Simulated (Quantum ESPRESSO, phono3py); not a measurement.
# MgO (Fm-3m): thermal conductivity from displaced supercells, part 7 of 11

Aim: the lattice thermal conductivity of MgO, from forces on displaced supercells.

Experimental results on record:
- thermal conductivity 60 W/m/K near room temperature (given in “Combining the AFLOW GIBBS and Elastic Libraries to efficiently and robustly screen thermo-mechanical properties of solids”, 2017, arXiv:1611.05714)
- thermal conductivity 60 W/m/K near room temperature (given in “Predicting the lattice thermal conductivity of solids by solving the Boltzmann transport equation: AFLOW - AAPL an automated, accurate and efficient framework”, 2017, arXiv:1611.05481)

Quantum ESPRESSO 7.5 and phono3py 4.10.0; DFT LDA, scalar-relativistic, plane waves, GBRV ultrasoft pseudopotentials (the session's first sound run).

So far. Step 7 (Harmonic phonons by phonopy): The time given is that of the 2 pw.x runs on displaced cells behind this step. Step 10 (Third-order constants from the forces): The time given is that of the 98 pw.x runs on displaced cells behind this step.

The database entry behind the starting cell differs from later determinations by our own check (about 0.1 % long), so it need not match the best structure at ambient conditions.

## (11) Relaxation-time solution, third order supercell 3×3×3, pair cutoff 3.754 Å

The base run: each mode relaxes on its own with natural isotopes, and rates are split into normal and umklapp parts.

This step: DFT LDA, scalar-relativistic, plane waves, GBRV ultrasoft pseudopotentials; phono3py on Quantum ESPRESSO's forces (phono3py 4.10.0).

System of this step: MgO. The structure is cubic, space group Fm-3m (No. 225). The conventional cell has a = 4.162 Å, b = 4.162 Å, c = 4.162 Å, α = 90.00°, β = 90.00°, γ = 90.00°. Mg has 6 O at 2.08 Å nearest. Nearest to O lie 6 Mg at 2.08 Å. Farther neighbours and most contacts between anions are not listed.

Input file phono3py.yaml:

```yaml
phono3py:
  version: "4.10.0"
  frequency_unit_conversion_factor: 15.633302
  symmetry_tolerance: 1.00000e-05

physical_unit:
  atomic_mass: "AMU"
  length: "angstrom"
  force: "eV/angstrom"

space_group:
  type: "Fm-3m"
  number: 225
  Hall_symbol: "-F 4 2 3"

primitive_matrix:
- [  1.000000000000000,  0.000000000000000,  0.000000000000000 ]
- [  0.000000000000000,  1.000000000000000,  0.000000000000000 ]
- [  0.000000000000000,  0.000000000000000,  1.000000000000000 ]

supercell_matrix:
- [   3,   0,   0 ]
- [   0,   3,   0 ]
- [   0,   0,   3 ]

# [primitive_cell block left out]
unit_cell:
  lattice:
  - [     0.000000000000000,     2.081000000000000,     2.081000000000000 ] # a
  - [     2.081000000000000,     0.000000000000000,     2.081000000000000 ] # b
  - [     2.081000000000000,     2.081000000000000,     0.000000000000000 ] # c
  points:
  - symbol: Mg # 1
    coordinates: [  0.000000000000000,  0.000000000000000,  0.000000000000000 ]
    mass: 24.305000
    reduced_to: 1
  - symbol: O # 2
    coordinates: [  0.500000000000000,  0.500000000000000,  0.500000000000000 ]
    mass: 15.999400
    reduced_to: 2

# [supercell block left out]
phonon_supercell_matrix:
- [   3,   0,   0 ]
- [   0,   3,   0 ]
- [   0,   0,   3 ]

# [phonon_primitive_cell block left out]
# [phonon_supercell block left out]
nac:
  born_effective_charge:
  - # 1 (Mg)
    - [  1.971350000000000,  0.000000000000000,  0.000000000000000 ]
    - [  0.000000000000000,  1.971350000000000,  0.000000000000000 ]
    - [  0.000000000000000,  0.000000000000000,  1.971350000000000 ]
  - # 2 (O)
    - [ -1.971350000000000,  0.000000000000000,  0.000000000000000 ]
    - [  0.000000000000000, -1.971350000000000,  0.000000000000000 ]
    - [  0.000000000000000,  0.000000000000000, -1.971350000000000 ]
  dielectric_constant:
    - [  3.187400000000000,  0.000000000000000,  0.000000000000000 ]
    - [  0.000000000000000,  3.187400000000000,  0.000000000000000 ]
    - [  0.000000000000000,  0.000000000000000,  3.187400000000000 ]
  unit_conversion_factor: 14.399652
```

Started as:

```sh
$ phono3py phono3py.yaml --mesh 25 25 25 --br --isotope --nu --ts 100 150 200 300 400 500 600 800
```

The program printed:

```text
Rust backend (phonors) using rayon (8 threads).
Running in phono3py.load mode.
Spglib version 2.8.0
----------------------------- General settings -----------------------------
Run mode: conductivity-RTA
HDF5 data compression filter: gzip
Crystal structure was read from "phono3py.yaml".
Supercell (dim): [3 3 3]
Phonon supercell (dim-fc2): [3 3 3]
Primitive matrix:
  [1. 0. 0.]
  [0. 1. 0.]
  [0. 0. 1.]
Spacegroup: Fm-3m (225)
Use -v option to watch primitive cell, unit cell, and supercell structures.
NAC parameters were read from "phono3py.yaml".
fc3 was read from "fc3.hdf5".
fc2 was read from "fc2.hdf5".
----------------------------- Force constants ------------------------------
Max drift of fc3: 0.00000000 (zzz) 0.00000000 (zzz) 0.00000000 (zzz)
Max drift of fc2: 0.00000000 (xx) -0.00000000 (xx)
--------------------------- Calculation settings ---------------------------
Non-analytical term correction (NAC): True
NAC unit conversion factor:  14.39965
BZ integration: Tetrahedron-method
Temperature:  100.0  150.0  200.0  300.0  400.0 ... 800.0
Cutoff frequency: 0.01
Mesh sampling: [ 25 25 25 ]
Generating grid system ... [ 25 25 25 ]
fc3-r2q-transformation over three atoms: True
--------------------------- Phonon calculations ----------------------------
Use NAC by Gonze et al. (no real space sum in current implementation)
  PRB 50, 13035(R) (1994), PRB 55, 10355 (1997)
  G-cutoff distance: 1.58, Number of G-points: 307, Lambda: 0.29
Running harmonic phonon calculations...
-------------------- Lattice thermal conductivity (RTA) --------------------
Running heat capacity calculations...
Running velocity calculations...
Running isotope scattering calculations with tetrahedron method...
======================= Grid point 0 (1/455) =======================
q-point: ( 0.00  0.00  0.00)
Boundary mean free path (millimeter): 1000.000
Mass variance parameters: 7.40e-04 3.36e-05
Number of triplets: 455
Frequency     group velocity (x, y, z)     |gv|
  -0.000   (   0.000    0.000    0.000)    0.000
  -0.000   (   0.000    0.000    0.000)    0.000
   0.000   (   0.000    0.000    0.000)    0.000
  12.276   (   0.000    0.000    0.000)    0.000
  12.276   (   0.000    0.000    0.000)    0.000
  12.276   (   0.000    0.000    0.000)    0.000
======================= Grid point 1 (2/455) =======================
q-point: ( 0.04  0.00  0.00)
Boundary mean free path (millimeter): 1000.000
Mass variance parameters: 7.40e-04 3.36e-05
Number of triplets: 1469
Frequency     group velocity (x, y, z)     |gv|
   0.916   ( -31.732   31.732   31.732)   54.961
   0.916   ( -31.732   31.732   31.732)   54.961
   1.656   ( -57.285   57.285   57.285)   99.220
  12.265   (   0.768   -0.768   -0.768)    1.330
  12.265   (   0.768   -0.768   -0.768)    1.330
  21.437   (   1.988   -1.988   -1.988)    3.443
[452 grid points left out]
======================= Grid point 4107 (455/455) =======================
q-point: ( 0.72  0.48  0.24)
Boundary mean free path (millimeter): 1000.000
Mass variance parameters: 7.40e-04 3.36e-05
Number of triplets: 4069
Frequency     group velocity (x, y, z)     |gv|
  10.447   (  -0.000    0.882   17.671)   17.693
  11.200   (   0.000   24.054    1.295)   24.088
  11.527   (   0.000  -18.394  -19.108)   26.522
  13.309   (   0.000   -1.961    5.540)    5.877
  15.181   (   0.000   20.520    2.625)   20.687
  15.413   (  -0.000  -20.790   -3.802)   21.134
=================== End of collection of collisions ===================
----------- Thermal conductivity (W/m-k) with tetrahedron method -----------
#  T(K)        xx         yy         zz         yz         xz         xy
  100.0     272.826    272.826    272.826      0.000     -0.000     -0.000
  150.0     130.343    130.343    130.343      0.000     -0.000     -0.000
  200.0      91.209     91.209     91.209      0.000     -0.000     -0.000
  300.0      61.086     61.086     61.086      0.000     -0.000     -0.000
  400.0      46.965     46.965     46.965      0.000     -0.000     -0.000
  500.0      38.341     38.341     38.341      0.000     -0.000     -0.000
  600.0      32.444     32.444     32.444      0.000     -0.000     -0.000
  800.0      24.848     24.848     24.848      0.000     -0.000     -0.000

Thermal conductivity related properties were written into
"kappa-m252525.hdf5".
Summary of calculation was written in "phono3py.yaml".
```

The job ended after 3.3 min (8 threads of Arm Neoverse N1, shared host).

Numbers from this step:

| Quantity | Value |
| --- | --- |
| κ at 300 K | 61.09 W/m/K |
| κ xx, yy, zz at 300 K | 61.09, 61.09, 61.09 W/m/K |
| normal share of three-phonon scattering at 300 K | 0.685 |

W/m/K. Kappa, by row:

```
T (K)     xx     yy     zz  yz  xz  xy
  100  272.8  272.8  272.8   0   0   0
  150  130.3  130.3  130.3   0   0   0
  200  91.21  91.21  91.21   0   0   0
  300  61.09  61.09  61.09   0   0   0
  400  46.97  46.97  46.97   0   0   0
  500  38.34  38.34  38.34   0   0   0
  600  32.44  32.44  32.44   0   0   0
  800  24.85  24.85  24.85   0   0   0
```

The lattice thermal conductivity, xx by temperature:

```
temperature (K)  lattice thermal conductivity, xx (W/m/K)
            100                                       273
            150                                       130
            200                                      91.2
            300                                      61.1
            400                                      47.0
            500                                      38.3
            600                                      32.4
            800                                      24.9
```

Table of mean scattering rate at 300 K by frequency:

```
frequency (THz)  normal (1/ps)  umklapp (1/ps)
           0.45              -               -
           1.34          0.029         0.00451
           2.24         0.0507          0.0146
           3.13          0.103          0.0288
           4.02          0.218          0.0679
           4.92          0.257          0.0833
           5.81          0.239          0.0799
           6.71          0.188          0.0684
           7.60           0.16          0.0811
           8.49          0.131          0.0958
           9.39          0.112          0.0919
          10.28           0.11          0.0723
          11.18          0.172          0.0701
          12.07          0.215          0.0556
          12.96          0.264          0.0447
          13.86          0.254          0.0987
          14.75          0.217           0.252
          15.65          0.303           0.356
          16.54          0.504           0.474
          17.44          0.814           0.523
          18.33           1.21           0.479
          19.22           1.87           0.501
          20.12           3.78            1.06
          21.01           4.73            1.19
```

The base value at 300 K is 61.1 W/(m K).

The lattice thermal conductivity, xx is 61.1 W/m/K at 300 K, going as T^-0.9 above 200 K.

## (12) Without isotopes, third order supercell 3×3×3, pair cutoff 3.754 Å

Leaving out the isotope term shows how much the natural mass disorder scatters.

phono3py.yaml is that of step 11.

Started as:

```sh
$ phono3py phono3py.yaml --mesh 25 25 25 --br --ts 100 150 200 300 400 500 600 800
```

The program printed:

```text
[banner, memory and clock lines left out]
Rust backend (phonors) using rayon (8 threads).
Running in phono3py.load mode.
Spglib version 2.8.0
----------------------------- General settings -----------------------------
Run mode: conductivity-RTA
HDF5 data compression filter: gzip
Crystal structure was read from "phono3py.yaml".
Supercell (dim): [3 3 3]
Phonon supercell (dim-fc2): [3 3 3]
Primitive matrix:
  [1. 0. 0.]
  [0. 1. 0.]
  [0. 0. 1.]
Spacegroup: Fm-3m (225)
Use -v option to watch primitive cell, unit cell, and supercell structures.
NAC parameters were read from "phono3py.yaml".
fc3 was read from "fc3.hdf5".
fc2 was read from "fc2.hdf5".
----------------------------- Force constants ------------------------------
Max drift of fc3: 0.00000000 (zzz) 0.00000000 (zzz) 0.00000000 (zzz)
Max drift of fc2: 0.00000000 (xx) -0.00000000 (xx)
--------------------------- Calculation settings ---------------------------
Non-analytical term correction (NAC): True
NAC unit conversion factor:  14.39965
BZ integration: Tetrahedron-method
Temperature:  100.0  150.0  200.0  300.0  400.0 ... 800.0
Cutoff frequency: 0.01
Mesh sampling: [ 25 25 25 ]
Generating grid system ... [ 25 25 25 ]
fc3-r2q-transformation over three atoms: True
--------------------------- Phonon calculations ----------------------------
  PRB 50, 13035(R) (1994), PRB 55, 10355 (1997)
  G-cutoff distance: 1.58, Number of G-points: 307, Lambda: 0.29
Running harmonic phonon calculations...
-------------------- Lattice thermal conductivity (RTA) --------------------
Running heat capacity calculations...
Running velocity calculations...
======================= Grid point 0 (1/455) =======================
q-point: ( 0.00  0.00  0.00)
Boundary mean free path (millimeter): 1000.000
Number of triplets: 455
Frequency     group velocity (x, y, z)     |gv|
  -0.000   (   0.000    0.000    0.000)    0.000
  -0.000   (   0.000    0.000    0.000)    0.000
   0.000   (   0.000    0.000    0.000)    0.000
  12.276   (   0.000    0.000    0.000)    0.000
  12.276   (   0.000    0.000    0.000)    0.000
  12.276   (   0.000    0.000    0.000)    0.000
======================= Grid point 1 (2/455) =======================
q-point: ( 0.04  0.00  0.00)
Boundary mean free path (millimeter): 1000.000
Number of triplets: 1469
Frequency     group velocity (x, y, z)     |gv|
   0.916   ( -31.732   31.732   31.732)   54.961
   0.916   ( -31.732   31.732   31.732)   54.961
   1.656   ( -57.285   57.285   57.285)   99.220
  12.265   (   0.768   -0.768   -0.768)    1.330
  12.265   (   0.768   -0.768   -0.768)    1.330
  21.437   (   1.988   -1.988   -1.988)    3.443
[452 grid points left out]
======================= Grid point 4107 (455/455) =======================
q-point: ( 0.72  0.48  0.24)
Boundary mean free path (millimeter): 1000.000
Number of triplets: 4069
Frequency     group velocity (x, y, z)     |gv|
  10.447   (  -0.000    0.882   17.671)   17.693
  11.200   (   0.000   24.054    1.295)   24.088
  11.527   (   0.000  -18.394  -19.108)   26.522
  13.309   (   0.000   -1.961    5.540)    5.877
  15.181   (   0.000   20.520    2.625)   20.687
  15.413   (  -0.000  -20.790   -3.802)   21.134
=================== End of collection of collisions ===================
----------- Thermal conductivity (W/m-k) with tetrahedron method -----------
#  T(K)        xx         yy         zz         yz         xz         xy
  100.0     370.392    370.392    370.392      0.000     -0.000     -0.000
  150.0     172.151    172.151    172.151      0.000     -0.000     -0.000
  200.0     115.729    115.729    115.729      0.000     -0.000     -0.000
  300.0      72.847     72.847     72.847      0.000     -0.000     -0.000
  400.0      53.952     53.952     53.952      0.000     -0.000     -0.000
  500.0      42.992     42.992     42.992      0.000     -0.000     -0.000
  600.0      35.771     35.771     35.771      0.000     -0.000     -0.000
  800.0      26.799     26.799     26.799      0.000     -0.000     -0.000

Thermal conductivity related properties were written into
"kappa-m252525.hdf5".
Summary of calculation was written in "phono3py.yaml".
```

The job ended after 3 min (8 threads).

This step gave:

```
κ at 300 K            : 72.85 W/m/K
κ xx, yy, zz at 300 K : 72.85, 72.85, 72.85 W/m/K
```

W/m/K. Kappa, by row:

```
T (K)     xx     yy     zz  yz  xz  xy
  100  370.4  370.4  370.4   0   0   0
  150  172.2  172.2  172.2   0   0   0
  200  115.7  115.7  115.7   0   0   0
  300  72.85  72.85  72.85   0   0   0
  400  53.95  53.95  53.95   0   0   0
  500  42.99  42.99  42.99   0   0   0
  600  35.77  35.77  35.77   0   0   0
  800   26.8   26.8   26.8   0   0   0
```

κ at 300 K goes from 61.1 in the base run to 72.8 W/(m K).

## (13) Another q-mesh, third order supercell 3×3×3, pair cutoff 3.754 Å

The q-mesh of the transport sums changes, with the same scattering terms.

phono3py.yaml is that of step 12.

Started as:

```sh
$ phono3py phono3py.yaml --mesh 5 5 5 --br --isotope --ts 100 300 600
```

The program printed:

```text
[banner, memory and clock lines left out]
Rust backend (phonors) using rayon (8 threads).
Running in phono3py.load mode.
Spglib version 2.8.0
----------------------------- General settings -----------------------------
Run mode: conductivity-RTA
HDF5 data compression filter: gzip
Crystal structure was read from "phono3py.yaml".
Supercell (dim): [3 3 3]
Phonon supercell (dim-fc2): [3 3 3]
Primitive matrix:
  [1. 0. 0.]
  [0. 1. 0.]
  [0. 0. 1.]
Spacegroup: Fm-3m (225)
Use -v option to watch primitive cell, unit cell, and supercell structures.
NAC parameters were read from "phono3py.yaml".
fc3 was read from "fc3.hdf5".
fc2 was read from "fc2.hdf5".
----------------------------- Force constants ------------------------------
Max drift of fc3: 0.00000000 (zzz) 0.00000000 (zzz) 0.00000000 (zzz)
Max drift of fc2: 0.00000000 (xx) -0.00000000 (xx)
--------------------------- Calculation settings ---------------------------
Non-analytical term correction (NAC): True
NAC unit conversion factor:  14.39965
BZ integration: Tetrahedron-method
Temperature:  100.0  300.0  600.0
Cutoff frequency: 0.01
Mesh sampling: [ 5 5 5 ]
Generating grid system ... [ 5 5 5 ]
fc3-r2q-transformation over three atoms: True
--------------------------- Phonon calculations ----------------------------
  PRB 50, 13035(R) (1994), PRB 55, 10355 (1997)
  G-cutoff distance: 1.58, Number of G-points: 307, Lambda: 0.29
Running harmonic phonon calculations...
-------------------- Lattice thermal conductivity (RTA) --------------------
Running heat capacity calculations...
Running velocity calculations...
Running isotope scattering calculations with tetrahedron method...
======================= Grid point 0 (1/10) =======================
q-point: ( 0.00  0.00  0.00)
Boundary mean free path (millimeter): 1000.000
Mass variance parameters: 7.40e-04 3.36e-05
Number of triplets: 10
Frequency     group velocity (x, y, z)     |gv|
  -0.000   (   0.000    0.000    0.000)    0.000
  -0.000   (   0.000    0.000    0.000)    0.000
   0.000   (   0.000    0.000    0.000)    0.000
  12.276   (   0.000    0.000    0.000)    0.000
  12.276   (   0.000    0.000    0.000)    0.000
  12.276   (   0.000    0.000    0.000)    0.000
======================= Grid point 1 (2/10) =======================
q-point: ( 0.20  0.00  0.00)
Boundary mean free path (millimeter): 1000.000
Mass variance parameters: 7.40e-04 3.36e-05
Number of triplets: 19
Frequency     group velocity (x, y, z)     |gv|
   4.490   ( -29.557   29.557   29.557)   51.194
   4.490   ( -29.557   29.557   29.557)   51.194
   8.028   ( -52.071   52.071   52.071)   90.190
  12.029   (   3.094   -3.094   -3.094)    5.359
  12.029   (   3.094   -3.094   -3.094)    5.359
  20.775   (   9.316   -9.316   -9.316)   16.136
[7 grid points left out]
======================= Grid point 40 (10/10) =======================
q-point: ( 0.60  0.40  0.20)
Boundary mean free path (millimeter): 1000.000
Mass variance parameters: 7.40e-04 3.36e-05
Number of triplets: 39
Frequency     group velocity (x, y, z)     |gv|
   9.540   (  -0.000    5.849   22.652)   23.395
  10.504   (   0.000   29.180    9.375)   30.649
  12.202   (   0.000   -0.077    4.241)    4.242
  13.231   (   0.000   -9.045    0.068)    9.045
  14.545   (   0.000   17.344   10.352)   20.199
  16.155   (   0.000  -17.273  -16.457)   23.858
=================== End of collection of collisions ===================
----------- Thermal conductivity (W/m-k) with tetrahedron method -----------
#  T(K)        xx         yy         zz         yz         xz         xy
  100.0     113.659    113.659    113.659      0.000      0.000     -0.000
  300.0      69.893     69.893     69.893      0.000      0.000     -0.000
  600.0      40.766     40.766     40.766      0.000      0.000     -0.000

Thermal conductivity related properties were written into
"kappa-m555.hdf5".
Summary of calculation was written in "phono3py.yaml".
```

It took 1.3 s on 8 threads.

This step gave:

| Property | Result |
| --- | --- |
| κ at 300 K | 69.89 W/m/K |
| κ xx, yy, zz at 300 K | 69.89, 69.89, 69.89 W/m/K |

W/m/K. Kappa, by row:

```
T (K)     xx     yy     zz  yz  xz  xy
  100  113.7  113.7  113.7   0   0   0
  300  69.89  69.89  69.89   0   0   0
  600  40.77  40.77  40.77   0   0   0
```

κ at 300 K goes from 61.1 in the base run to 69.9 W/(m K).

## (14) Another q-mesh, third order supercell 3×3×3, pair cutoff 3.754 Å (run 2)

The q-mesh of the transport sums changes, with the same scattering terms.

phono3py.yaml is that of step 13.

Started as:

```sh
$ phono3py phono3py.yaml --mesh 9 9 9 --br --isotope --ts 100 300 600
```

The program printed:

```text
[banner, memory and clock lines left out]
Rust backend (phonors) using rayon (8 threads).
Running in phono3py.load mode.
Spglib version 2.8.0
----------------------------- General settings -----------------------------
Run mode: conductivity-RTA
HDF5 data compression filter: gzip
Crystal structure was read from "phono3py.yaml".
Supercell (dim): [3 3 3]
Phonon supercell (dim-fc2): [3 3 3]
Primitive matrix:
  [1. 0. 0.]
  [0. 1. 0.]
  [0. 0. 1.]
Spacegroup: Fm-3m (225)
Use -v option to watch primitive cell, unit cell, and supercell structures.
[...]
14.929   (   0.000   19.454    6.781)   20.602
  15.696   (  -0.000  -19.491   -8.865)   21.412
=================== End of collection of collisions ===================
----------- Thermal conductivity (W/m-k) with tetrahedron method -----------
#  T(K)        xx         yy         zz         yz         xz         xy
  100.0     202.911    202.911    202.911      0.000     -0.000     -0.000
  300.0      58.996     58.996     58.996      0.000     -0.000     -0.000
  600.0      32.467     32.467     32.467      0.000     -0.000     -0.000

Thermal conductivity related properties were written into
"kappa-m999.hdf5".
Summary of calculation was written in "phono3py.yaml".
```

Wall time 1.9 s (8 threads).

κ at 300 K goes from 61.1 in the base run to 59 W/(m K).

(Part 7 of 11 ends here.)

[Logs are printed without paths, hosts, clocks, repeated set-up lines and the standing remarks that a program may print on its own settings, such as how far it seeks lower states.]

[Hosts, paths, dates, database ids (printed as entryN), source tags and the programs' standing remarks are cut or masked in the printed files.]

[A step with changed settings may run another functional than the one named; its input shows which.]

[Of the runs on displaced cells, only some may be shown.]
